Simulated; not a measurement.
# Charge state +1 of Mg_i (void) in BP (F-43m)

Wanted: the geometry of Mg_i (void) at charge +1 in BP (F-43m), and the states that it brings. We take a cell of 54 host atoms with 1 Mg put in.

Calculated with an electronic-structure code; plane-wave PAW DFT, r2SCAN; relaxation and single points of a defect supercell at fixed charge in a uniform background.

## (1) Starting point

The cell holds 55 atoms: 27 B, 27 P and 1 Mg. Cell: a = 9.623 Å, b = 9.623 Å, c = 9.623 Å, α = 60.0°, β = 60.0°, γ = 60.0°. It derives from BP (space group F-43m). Nearest the centre at fractional (0.750, 0.083, 0.750): Mg55 at 0.00 Å, B41 at 1.96 Å, B5 at 1.96 Å, B37 at 1.96 Å, B47 at 1.96 Å, P52 at 2.27 Å, P36 at 2.27 Å, P54 at 2.27 Å. The cell carries charge +1.

Structure file:

```xyz
55
Lattice="0.0000 6.8046 6.8046 6.8046 0.0000 6.8046 6.8046 6.8046 0.0000" Properties=species:S:1:pos:R:3 pbc="T T T"
B     0.0000    0.0000    0.0000
P     3.4023    3.4023    3.4023
B     2.2682    2.2682    0.0000
P     5.6705    5.6705    3.4023
B     4.5364    4.5364    0.0000
P     7.9386    7.9386    3.4023
B     2.2682    0.0000    2.2682
P     5.6705    3.4023    5.6705
B     4.5364    2.2682    2.2682
P     7.9386    5.6705    5.6705
B     6.8046    4.5364    2.2682
P    10.2068    7.9386    5.6705
B     4.5364    0.0000    4.5364
P     7.9386    3.4023    7.9386
B     6.8046    2.2682    4.5364
P    10.2068    5.6705    7.9386
B     9.0727    4.5364    4.5364
P    12.4750    7.9386    7.9386
B     0.0000    2.2682    2.2682
P     3.4023    5.6705    5.6705
B     2.2682    4.5364    2.2682
P     5.6705    7.9386    5.6705
B     4.5364    6.8046    2.2682
P     7.9386   10.2068    5.6705
B     2.2682    2.2682    4.5364
P     5.6705    5.6705    7.9386
B     4.5364    4.5364    4.5364
P     7.9386    7.9386    7.9386
B     6.8046    6.8046    4.5364
P    10.2068   10.2068    7.9386
B     4.5364    2.2682    6.8046
P     7.9386    5.6705   10.2068
B     6.8046    4.5364    6.8046
P    10.2068    7.9386   10.2068
B     9.0727    6.8046    6.8046
P    12.4750   10.2068   10.2068
B     0.0000    4.5364    4.5364
P     3.4023    7.9386    7.9386
B     2.2682    6.8046    4.5364
P     5.6705   10.2068    7.9386
B     4.5364    9.0727    4.5364
P     7.9386   12.4750    7.9386
B     2.2682    4.5364    6.8046
P     5.6705    7.9386   10.2068
B     4.5364    6.8046    6.8046
P     7.9386   10.2068   10.2068
B     6.8046    9.0727    6.8046
P    10.2068   12.4750   10.2068
B     4.5364    4.5364    9.0727
P     7.9386    7.9386   12.4750
B     6.8046    6.8046    9.0727
P    10.2068   10.2068   12.4750
B     9.0727    9.0727    9.0727
P    12.4750   12.4750   12.4750
Mg    5.6705   10.2068    5.6705
```

Screening for the image-charge correction: ε∞ = 9.31, ε0 = 9.42, computed on the host (DFPT, PBEsol, on the r2SCAN cell), and a cell off the functional's own equilibrium shifts the ionic part.

The cell's shortest repeat is 9.6 Å.

Spin is on, and the cell's moment is fixed at 1 μB.

## (2) Relaxation, r2SCAN

Each atom starts 0.05 Å or so off its site in a random direction: a symmetric start keeps its symmetry, and would miss off-centre moves and Jahn–Teller distortions. Forces are taken on a 2×2×2 shifted mesh. The cell holds 1 electron fewer than the neutral one, with a uniform background that keeps it neutral on the whole. The electron count is odd, so at least one spin is unpaired; this run locks the moment at 1 μB.

qp1_M1.relax/input.yaml

```yaml
crystal:
  lattice:
    - [0.0, 2.26818541, 2.26818541]
    - [2.26818541, 0.0, 2.26818541]
    - [2.26818541, 2.26818541, 0.0]
  atoms:
    - { symbol: B, position: [0.0, 0.0, 0.0] }
    - { symbol: P, position: [0.75, 0.75, 0.75] }
  supercell: [3, 3, 3]
  defects: [{ interstitial: { symbol: Mg, position: [0.75, 0.083333, 0.75] } }]
total_charge: 1
basis:
  ecutwfc: 500
  xc_grid: 2
hamiltonian:
  xc: r2scan
  pseudopotentials: { kind: paw, paw: { folder: soft_1 } }
kpoints:
  mp_grid: { grid: [2, 2, 2], shift: [0.5, 0.5, 0.5] }
magnetization:
  spin_polarized: true
  initial_magnetization: 1
  spin_locking: { lock_magnetization: hard }
scf:
  occupations: { method: fixed }
  max_iter: 100
output:
  forces: true
  charged_corrections: { epsilon: 9.31, static_epsilon: 9.42 }
relax:
  f_tol: 0.02
  max_steps: 80
  random_displacement: { amplitude: 0.05, seed: 6783 }
checkpoint:
  write: "../qp1_M1.relax.run"
  compress: false
  write_wavefunctions: true
  write_every: 100000
```

Started as:

```console
$ dft run input.yaml --threads 4 --pin off --max-ram 7536MiB --backend cpu --events-out ev --progress --plain --runs-dir out
```

Numbers of over 12 decimals in the logs are rounded to 6 here.

What it wrote:

```text
[... repeated set-up lines and file paths are left out, and long positions are rounded to six places ...]
Warning: This run holds its total moment fixed (magnetization.spin_locking.lock_magnetization: hard) and mixes its density by anderson or broyden (scf.mixing.algorithm, typed or taken by auto). [...]
Engine: dft, aarch64-unknown-linux-gnu
Pseudopotentials: kind: paw
Pseudopotential: B, paw, valence charge 3, recommended cutoff 500 eV (meta_gga), soft_1/B.paw
Pseudopotential: P, paw, valence charge 5, recommended cutoff 500 eV (meta_gga), soft_1/P.paw
Pseudopotential: Mg, paw, valence charge 10, recommended cutoff 500 eV (meta_gga), soft_1/Mg.paw
Functional definition: r2SCAN
  parameter k0 = 0.174
  parameter k1 = 0.065
  parameter a1 = 4.9479
  exchange = r2scan_x(k0 = k0, k1 = k1, a1 = a1)
  correlation = r2scan_c
Crystal: 55 atoms, lattice volume = 630.129 Å³
Basis set: ecut = 500 eV, 16049 PW (Γ), exchange–correlation on 144×144×144 points (8 copies of the dense FFT grid, shifted against one another)
Bands: 168, of which v1, the nominal top of the filled ones, is band 113 counted from 1 (112 counted from 0)
Symmetry: 1 space group operations
k-points: 4 of 8 (time reversal used)
Non-local potential: B, projectors of the file, l = 0: 2, l = 1: 2, l = 2: 1
Non-local potential: P, projectors of the file, l = 0: 2, l = 1: 2, l = 2: 1
Non-local potential: Mg, projectors of the file, l = 0: 3, l = 1: 2, l = 2: 1
PAW form: soft (Blöchl's): semilocal exchange-correlation on the pseudo side does not see the compensation charge
PAW frozen core: B, regenerated for the run's functional (the file was generated under x = pbe(κ = 0.804, μ = 0.219515), c = pbe(β = 0.066725))
PAW frozen core: P, regenerated for the run's functional (the file was generated under x = pbe(κ = 0.804, μ = 0.219515), c = pbe(β = 0.066725))
PAW frozen core: Mg, regenerated for the run's functional (the file was generated under x = pbe(κ = 0.804, μ = 0.219515), c = pbe(β = 0.066725))
PAW one-centre angular grid: B, 302 points (default); XC on 223 of its mesh's 2233 points in the sphere
PAW one-centre angular grid: P, 302 points (default); XC on 160 Gauss nodes
PAW one-centre angular grid: Mg, 302 points (default); XC on 224 Gauss nodes
Initial density: superposition of atomic densities (chi_scale 0.1, normalization cell, long waves kept (reshape's long-wave potential 0.14 eV rms))
Starting moments: Σ|m| = 1 μB on 55 of 55 sites
Initial wavefunctions: pseudopotential atomic-orbital guess
Functional: x = r2scan, c = r2scan; τ floored in thin density (d = 2e-4 eV/Å³)
SCF iter   1: F=—  HF=-26690.913695 eV  |F-HF|=—  |Δ(HF+E_count)|=         —  Δρ=4.38e-2 (↑4.33e-2 ↓4.38e-2)  dr2=5.79e1  dr2_τ=1.46e0  dr2_m=6.92e-3  M=1.000 μB ∫|m|=1.001 μB  β_m=1.20  ethr=3.10e-3  ⟨swp⟩=7.5  Hψ=5266  notcnv=0  defer=416
preconditioner: auto → Resta (q_TF=auto, 2.298 Å⁻¹)  ε∞=4.5  [insulator: Δε(μ)=0.110 eV  Ē_g=11.709 eV  n_scr=136 (ndim 8)  ℏωp=21.8 eV  f_vac=0.000  ε∞_Penn≈4.5]
spin=Collinear: Resta preconditioning applied to the charge; magnetization (m = ρ↑ − ρ↓) channel mixes plain (no charge-response kernel on spin).
SCF iter   2: F=—  HF=-26682.773765 eV  |F-HF|=—  |Δ(HF+E_count)|=    8.14e0  Δρ=3.02e-2 (↑3.00e-2 ↓3.02e-2)  dr2=2.56e1  dr2_τ=4.86e-2  dr2_m=3.16e-4  M=1.000 μB ∫|m|=1.018 μB  β_m=1.20  ethr=3.10e-3  ⟨swp⟩=3.0  Hψ=2241  notcnv=0  defer=422  κ⁻¹=1.0e0(r=1)
SCF iter   3: F=—  HF=-26678.694943 eV  |F-HF|=—  |Δ(HF+E_count)|=    4.08e0  Δρ=1.05e-2 (↑1.05e-2 ↓1.05e-2)  dr2=2.62e0  dr2_τ=1.04e-2  dr2_m=6.27e-4  M=1.000 μB ∫|m|=1.045 μB  β_m=1.20  ethr=3.10e-3  ⟨swp⟩=4.0  Hψ=1961  notcnv=0  defer=421  κ⁻¹=5.3e-2(r=2)
SCF iter   4: F=—  HF=-26678.611630 eV  |F-HF|=—  |Δ(HF+E_count)|=   8.33e-2  Δρ=5.70e-3 (↑5.70e-3 ↓5.70e-3)  dr2=8.87e-1  dr2_τ=2.65e-3  dr2_m=3.00e-5  M=1.000 μB ∫|m|=1.026 μB  β_m=1.20  ethr=1.16e-3  ⟨swp⟩=2.6  Hψ=1583  notcnv=0  defer=422  κ⁻¹=6.6e-3(r=3)
SCF iter   5: F=—  HF=-26678.573290 eV  |F-HF|=—  |Δ(HF+E_count)|=   3.83e-2  Δρ=1.08e-3 (↑1.08e-3 ↓1.04e-3)  dr2=3.18e-2  dr2_τ=5.82e-4  dr2_m=1.33e-4  M=1.000 μB ∫|m|=1.019 μB  β_m=1.20  ethr=3.94e-4  ⟨swp⟩=4.0  Hψ=2254  notcnv=0  defer=428  κ⁻¹=1.5e-4(r=4)
SCF iter   6: F=—  HF=-26678.572762 eV  |F-HF|=—  |Δ(HF+E_count)|=   5.28e-4  Δρ=8.33e-4 (↑8.33e-4 ↓8.31e-4)  dr2=1.25e-2  dr2_τ=2.32e-4  dr2_m=6.41e-6  M=1.000 μB ∫|m|=1.025 μB  β_m=1.20  ethr=1.42e-5  ⟨swp⟩=3.0  Hψ=1506  notcnv=0  defer=428  κ⁻¹=1.1e-4(r=5)
SCF iter   7: F=—  HF=-26678.577475 eV  |F-HF|=—  |Δ(HF+E_count)|=   4.71e-3  Δρ=2.69e-4 (↑2.63e-4 ↓2.69e-4)  dr2=1.20e-3  dr2_τ=1.89e-5  dr2_m=1.65e-5  M=1.000 μB ∫|m|=1.030 μB  β_m=1.20  ethr=5.54e-6  ⟨swp⟩=3.4  Hψ=1695  notcnv=0  defer=428  κ⁻¹=6.5e-6(r=6)
SCF iter   8: F=—  HF=-26678.577594 eV  |F-HF|=—  |Δ(HF+E_count)|=   1.19e-4  Δρ=1.78e-4 (↑1.75e-4 ↓1.78e-4)  dr2=4.23e-4  dr2_τ=6.51e-6  dr2_m=3.78e-6  M=1.000 μB ∫|m|=1.027 μB  β_m=1.20  ethr=5.33e-7  ⟨swp⟩=2.4  Hψ=1998  notcnv=0  defer=428  κ⁻¹=6.4e-6(r=7)
SCF iter   9: F=—  HF=-26678.577862 eV  |F-HF|=—  |Δ(HF+E_count)|=   2.67e-4  Δρ=2.85e-5 (↑2.85e-5 ↓2.82e-5)  dr2=1.24e-5  dr2_τ=2.64e-7  dr2_m=1.23e-6  M=1.000 μB ∫|m|=1.026 μB  β_m=1.20  ethr=1.88e-7  ⟨swp⟩=2.0  Hψ=1604  notcnv=0  defer=428  κ⁻¹=7.1e-7(r=8)
SCF iter  10: F=—  HF=-26678.577867 eV  |F-HF|=—  |Δ(HF+E_count)|=   5.33e-6  Δρ=1.30e-5 (↑1.28e-5 ↓1.30e-5)  dr2=3.69e-6  dr2_τ=1.40e-7  dr2_m=7.82e-8  M=1.000 μB ∫|m|=1.026 μB  β_m=1.20  ethr=4.44e-9  ⟨swp⟩=4.5  Hψ=3572  notcnv=0  κ⁻¹=1.2e-7(r=8)
SCF iter  11: F=-26678.577864 eV  HF=-26678.577865 eV  |F-HF|=5.20e-7  |Δ(HF+E_count)|=   2.09e-6  Δρ=5.03e-6 (↑4.99e-6 ↓5.03e-6)  dr2=4.92e-7  dr2_τ=3.95e-8  dr2_m=1.70e-8  M=1.000 μB ∫|m|=1.027 μB  ethr=1.64e-9  ⟨swp⟩=4.0  Hψ=3431  notcnv=0
SCF 1 converged in 11 iterations: F = -26678.577864 eV  dr2 = 4.92e-7
  greatest PAW one-centre occupation: 1.000 electrons in one spin orbital (limit 2), on the Mg atom at site 54 (counted from 0), in its partial waves of l = 0
relax step   1: F+E_penalty+E_count = -26678.57786427 eV  Δ(F+E_penalty+E_count) = +0.000e0 eV  max|allowed force component| = 4.324e0 eV/Å  Δτ_max = 0.0000 Å  (11 SCF iters, dr2 threshold 1.00e-5 eV, accepted)
[... the SCF cycles and remarks between the steps are left out from here to the last step ...]
relax step   2: F+E_penalty+E_count = -26681.09738668 eV  Δ(F+E_penalty+E_count) = -2.520e0 eV  max|allowed force component| = 1.774e0 eV/Å  Δτ_max = 0.0961 Å  (8 SCF iters, dr2 threshold 1.00e-4 eV, accepted)
[...]
SCF iter   2: F=—  HF=-26681.850129 eV  |F-HF|=—  |Δ(HF+E_count)|=   2.02e-4  Δρ=2.16e-5 (↑2.16e-5 ↓1.61e-5)  dr2=9.88e-6  dr2_τ=1.34e-8  dr2_m=1.60e-7  M=1.000 μB ∫|m|=1.015 μB  β_m=1.20  ethr=6.88e-9  ⟨swp⟩=2.0  Hψ=2193  notcnv=0  defer=428  κ⁻¹=1.0e0(r=1)
SCF iter   3: F=—  HF=-26681.850128 eV  |F-HF|=—  |Δ(HF+E_count)|=   1.63e-7  Δρ=1.10e-5 (↑1.07e-5 ↓1.10e-5)  dr2=3.37e-6  dr2_τ=4.32e-9  dr2_m=1.70e-9  M=1.000 μB ∫|m|=1.015 μB  β_m=1.20  ethr=4.39e-9  ⟨swp⟩=2.0  Hψ=1830  notcnv=0  defer=428  κ⁻¹=2.3e-1(r=2)
SCF iter   4: F=—  HF=-26681.850128 eV  |F-HF|=—  |Δ(HF+E_count)|=   4.81e-7  Δρ=5.91e-6 (↑2.73e-6 ↓5.91e-6)  dr2=4.48e-7  dr2_τ=1.46e-9  dr2_m=2.84e-8  M=1.000 μB ∫|m|=1.015 μB  β_m=1.20  ethr=1.50e-9  ⟨swp⟩=2.0  Hψ=1698  notcnv=0  defer=428  κ⁻¹=2.9e-2(r=3)
SCF iter   5: F=—  HF=-26681.850128 eV  |F-HF|=—  |Δ(HF+E_count)|=   3.18e-7  Δρ=1.61e-6 (↑1.61e-6 ↓1.41e-6)  dr2=4.68e-8  dr2_τ=1.37e-10  dr2_m=1.46e-9  M=1.000 μB ∫|m|=1.015 μB  β_m=1.20  ethr=4.44e-11  ⟨swp⟩=3.0  Hψ=4744  notcnv=0  κ⁻¹=1.6e-3(r=4)
SCF iter   6: F=—  HF=-26681.850128 eV  |F-HF|=—  |Δ(HF+E_count)|=   2.27e-8  Δρ=7.44e-7 (↑7.44e-7 ↓7.41e-7)  dr2=1.01e-8  dr2_τ=4.26e-11  dr2_m=4.57e-10  M=1.000 μB ∫|m|=1.015 μB  β_m=1.20  ethr=2.08e-11  ⟨swp⟩=3.5  Hψ=3172  notcnv=0  κ⁻¹=8.2e-4(r=5)
SCF iter   7: F=-26681.850128 eV  HF=-26681.850128 eV  |F-HF|=6.77e-10  |Δ(HF+E_count)|=   7.37e-9  Δρ=3.51e-7 (↑3.51e-7 ↓3.07e-7)  dr2=2.34e-9  dr2_τ=9.62e-12  dr2_m=1.09e-10  M=1.000 μB ∫|m|=1.015 μB  ethr=4.51e-12  ⟨swp⟩=3.0  Hψ=2895  notcnv=0
SCF 7 converged in 7 iterations: F = -26681.850128 eV  dr2 = 2.34e-9
relax step   7: F+E_penalty+E_count = -26681.85012827 eV  Δ(F+E_penalty+E_count) = -1.737e-5 eV  max|allowed force component| = 2.713e-3 eV/Å  Δτ_max = 0.0008 Å  (7 SCF iters, accepted)
NSCF: frozen V_eff on 4 k-points
the band table was solved once a step of the walk had ended and its energy, with any forces and stress, was formed, with the checks that follow a solve (8081 applications of the Hamiltonian). They found nothing against the state; [...]
iter 1 solved again at ethr=1.05e-12 eV; its pass at ethr=3.10e-3 eV (dr2=2.35e-9 eV) is discarded
SCF iter   1: F=—  HF=-26681.850128 eV  |F-HF|=—  |Δ(HF+E_count)|=         —  Δρ=3.51e-7 (↑3.51e-7 ↓3.09e-7)  dr2=2.35e-9  dr2_τ=9.64e-12  dr2_m=1.11e-10  M=1.000 μB ∫|m|=1.015 μB  β_m=1.20  ethr=1.05e-12  ⟨swp⟩=2.9  Hψ=4680  notcnv=0
SCF iter   2: F=-26681.850128 eV  HF=-26681.850128 eV  |F-HF|=4.29e-10  |Δ(HF+E_count)|=  9.31e-10  Δρ=2.53e-7 (↑2.53e-7 ↓2.36e-7)  dr2=1.53e-9  dr2_τ=5.26e-12  dr2_m=2.16e-11  M=1.000 μB ∫|m|=1.015 μB  ethr=1.05e-12  ⟨swp⟩=2.0  Hψ=2264  notcnv=0
SCF 8 converged in 2 iterations: F = -26681.850128 eV  dr2 = 1.53e-9
NSCF: frozen V_eff on 4 k-points
the band table was solved once a step of the walk had ended and its energy, with any forces and stress, was formed, with the checks that follow a solve (4884 applications of the Hamiltonian). They found nothing against the state; [...]
SCF converged after 2 iterations
Stability not checked: this state was not tested for a lower state beside it, because the mixer in use, unlike msr1, does not test its closes by its own steps (another_mixer; see scf.mixing.algorithm and scf.lower_state_search)
Magnetization: 1.0000 μB (113.0000 up, 112.0000 down)
Absolute magnetization: 1.0168 μB (∫|ρ↑−ρ↓|, with the PAW one-centre terms)
Spin contamination: 0.0004 ħ² per cell (⟨S²⟩ above its minimum at these occupations)
Per-site moments (μB) at R_I (Å): [(0.00503035, 0.798754), (0.00424038, 0.804620), (0.00571919, 0.797618), [... 52 left out ...]
Free energy (F): -26681.850128 eV
Harris-Foulkes:  -26681.850128 eV  (|F-HF|=4.29e-10)
Internal energy: -26681.850128 eV  (E = F + TS)
E sigma→0 (E₀):  -26681.850128 eV
Fermi energy:    11.070172 (↑ 11.070172, ↓ 9.215202) eV
--- Per-component energies (eV) ---
  E_band       = 224.323068
  E_kinetic    = 3334.681205
  E_local      = -3677.805427  (includes V_loc(G=0)·N_el)
  E_nonlocal   = 1243.364716
  E_hartree    = 1247.179646
  E_xc         = -2764.324943
  E_vxc        = -2977.004986  (∫ρ·V_xc dr)
  E_paw        = -17733.498992  (= ΣΔE_a)
  E_vpaw       = -328.684135  (= ΣTr[D̂ρ^β])
  E_aug_tail   = -0.000008  (compensation charges beyond the density's cutoff)
  E_vtau       = 135.412405  (kinetic-family band-sum trace: ∫τ·v_τ [+ j·A + Jᵃ·Aᵃ] dr)
  E_ewald      = -8328.469437
  E_core_change = -2.976889  (= ΣΔE_core)
  E_smearing   = -0.000000  (= −TS)
  E_closure    = -0.000000  (closes the sum)
  E_deformation_potential = 16.631843  (in the stress; not in F)
  Σ components = -26681.850128   (vs F -26681.850128, Δ=0.00e0)
--- Forces (eV/Å), atoms counted from 1 ---
  atom   1  B      0.00015494     0.00017500     0.00013683
  atom   2  P     -0.00014844    -0.00057731     0.00038370
  [... 2 atoms left out ...]
  atom   5  B      0.00106841     0.00108455    -0.00269610
  [... 16 atoms left out ...]
  atom  22  P     -0.00008035     0.00005384    -0.00037084
  [... 1 atom left out ...]
  atom  24  P      0.00023335     0.00024081    -0.00011256
  [... 11 atoms left out ...]
  atom  36  P      0.00037626     0.00067743    -0.00119280
  atom  37  B      0.00069597    -0.00222675     0.00118582
  [... 3 atoms left out ...]
  atom  41  B     -0.00018337    -0.00004344     0.00267061
  [... 5 atoms left out ...]
  atom  47  B     -0.00014860    -0.00034014    -0.00139623
  [... 4 atoms left out ...]
  atom  52  P     -0.00116008    -0.00060384     0.00017343
  [... 1 atom left out ...]
  atom  54  P     -0.00216247     0.00157148     0.00180507
  atom  55  Mg     0.00121386    -0.00020194    -0.00107071
  max |Σ_I F_I| component: 1.67e-3 eV/Å
--- Charged-cell corrections in eV (Makov–Payne, q = +1.000 e, ε = 9.420) ---
  F (periodic)     = -26681.850128  (uncorrected; the corrections below are reported, never added to it)
  E_corr1          = +0.257494  (monopole, q²α_M/2εL)
  F Makov-Payne    = -26681.592634  (F + E_corr1; no measured alignment; for a localised charge, not one spread in a band: unchecked)
  no potential alignment in this run, which stands beside a crystal: run the host's input off dft write-host-input, and read the two finished runs by dft place-levels (neither reads a slab, a wire or a sheet, whose cell leaves a vacuum)
--- Band table (eV; the first three rows and the last of 8) ---
  k-point 0 ↑: bands = ["-69.0341", "-34.1750", "-34.1743", "-34.1742", [... 160 left out ...] "15.9113", "15.9128", "16.9007", "16.9105"]
  k-point 1 ↑: bands = ["-69.0341", "-34.1750", "-34.1743", "-34.1742", [... 160 left out ...] "15.8842", "15.9527", "16.0422", "16.0537"]
  [... further k-points left out ...]
--- Relaxed structure (7 steps of the walk, 7 accepted, 0 SCFs on fresh bases) ---
  F+E_penalty+E_count = -26681.85012827 eV   max|allowed force component| = 2.713e-3 eV/Å
  atoms:
    - { symbol: B, position: [0.001887, 0.000381, 0.002028] }
    - { symbol: P, position: [0.250196, 0.249634, 0.250826] }
    [... 2 atoms left out ...]
    - { symbol: B, position: [0.014666, -0.004679, 0.662050] }
    [... 16 atoms left out ...]
    - { symbol: P, position: [0.575418, 0.257528, 0.575510] }
    [... 1 atom left out ...]
    - { symbol: P, position: [0.574867, 0.258299, 0.924961] }
    [... 11 atoms left out ...]
    - { symbol: P, position: [0.575220, 0.908038, 0.925191] }
    - { symbol: B, position: [0.662681, -0.005608, 0.014955] }
    [... 3 atoms left out ...]
    - { symbol: B, position: [0.662285, -0.005095, 0.662636] }
    [... 5 atoms left out ...]
    - { symbol: B, position: [0.661835, 0.347267, 0.662946] }
    [... 4 atoms left out ...]
    - { symbol: P, position: [0.924910, 0.907833, 0.575710] }
    [... 1 atom left out ...]
    - { symbol: P, position: [0.924639, 0.907475, 0.926008] }
    - { symbol: Mg, position: [0.750373, 0.082969, 0.750632] }
```

The job ended after 7.5 min (4 threads of Arm Neoverse V1, shared host; peak memory 3.7 GiB).

Step by step:

| step | energy less that of the first step (eV) | largest force component (eV/Å) |
| --- | --- | --- |
| 1 | 0.0000 | 4.3240 |
| 2 | -2.5195 | 1.7736 |
| 3 | -3.2649 | 0.2266 |
| 4 | -3.2719 | 0.0391 |
| 5 | -3.2722 | 0.0086 |
| 6 | -3.2722 | 0.0069 |
| 7 | -3.2723 | 0.0027 |

The atoms that moved most (Å, from the sites as typed, ahead of the random displacement, the mean shift of all atoms taken out):

| atom | dx | dy | dz | length |
| --- | --- | --- | --- | --- |
| B37 | 0.063 | 0.070 | -0.064 | 0.114 |
| B5 | -0.063 | 0.063 | 0.070 | 0.114 |
| B47 | 0.069 | -0.063 | 0.064 | 0.113 |
| P40 | -0.006 | 0.001 | 0.113 | 0.113 |
| P54 | 0.001 | 0.113 | -0.007 | 0.113 |
| P24 | 0.113 | -0.006 | 0.001 | 0.113 |
| P22 | -0.002 | -0.112 | -0.001 | 0.112 |
| P52 | -0.112 | -0.001 | -0.002 | 0.112 |

The largest force component ends at 0.0027 eV/Å, within the tolerance of 0.02 eV/Å. The energy fell by 3.27 eV, counted from the randomly displaced start.

Neighbours of Mg55 at the end:

| atom | distance (Å) |
| --- | --- |
| B41 | 2.075 |
| B5 | 2.077 |
| B47 | 2.077 |
| B37 | 2.077 |
| P54 | 2.379 |
| P24 | 2.379 |
| P40 | 2.379 |
| P52 | 2.382 |
| P22 | 2.382 |
| P36 | 2.382 |

(Continued in part 2 of 2.)

[Logs are printed without paths, hosts, clocks, repeated set-up lines and the standing remarks that a program may print on its own settings, such as how far it seeks lower states.]

[Hosts, paths, dates, database ids (printed as entryN), source tags and the programs' standing remarks are cut or masked in the printed files.]

[A defect's name tells the site on which it was built; relaxed atoms can leave that site.]

[For some hosts the program warned that the k-mesh of the response run may be too coarse for force constants and the static dielectric constant; such warnings are not shown here.]
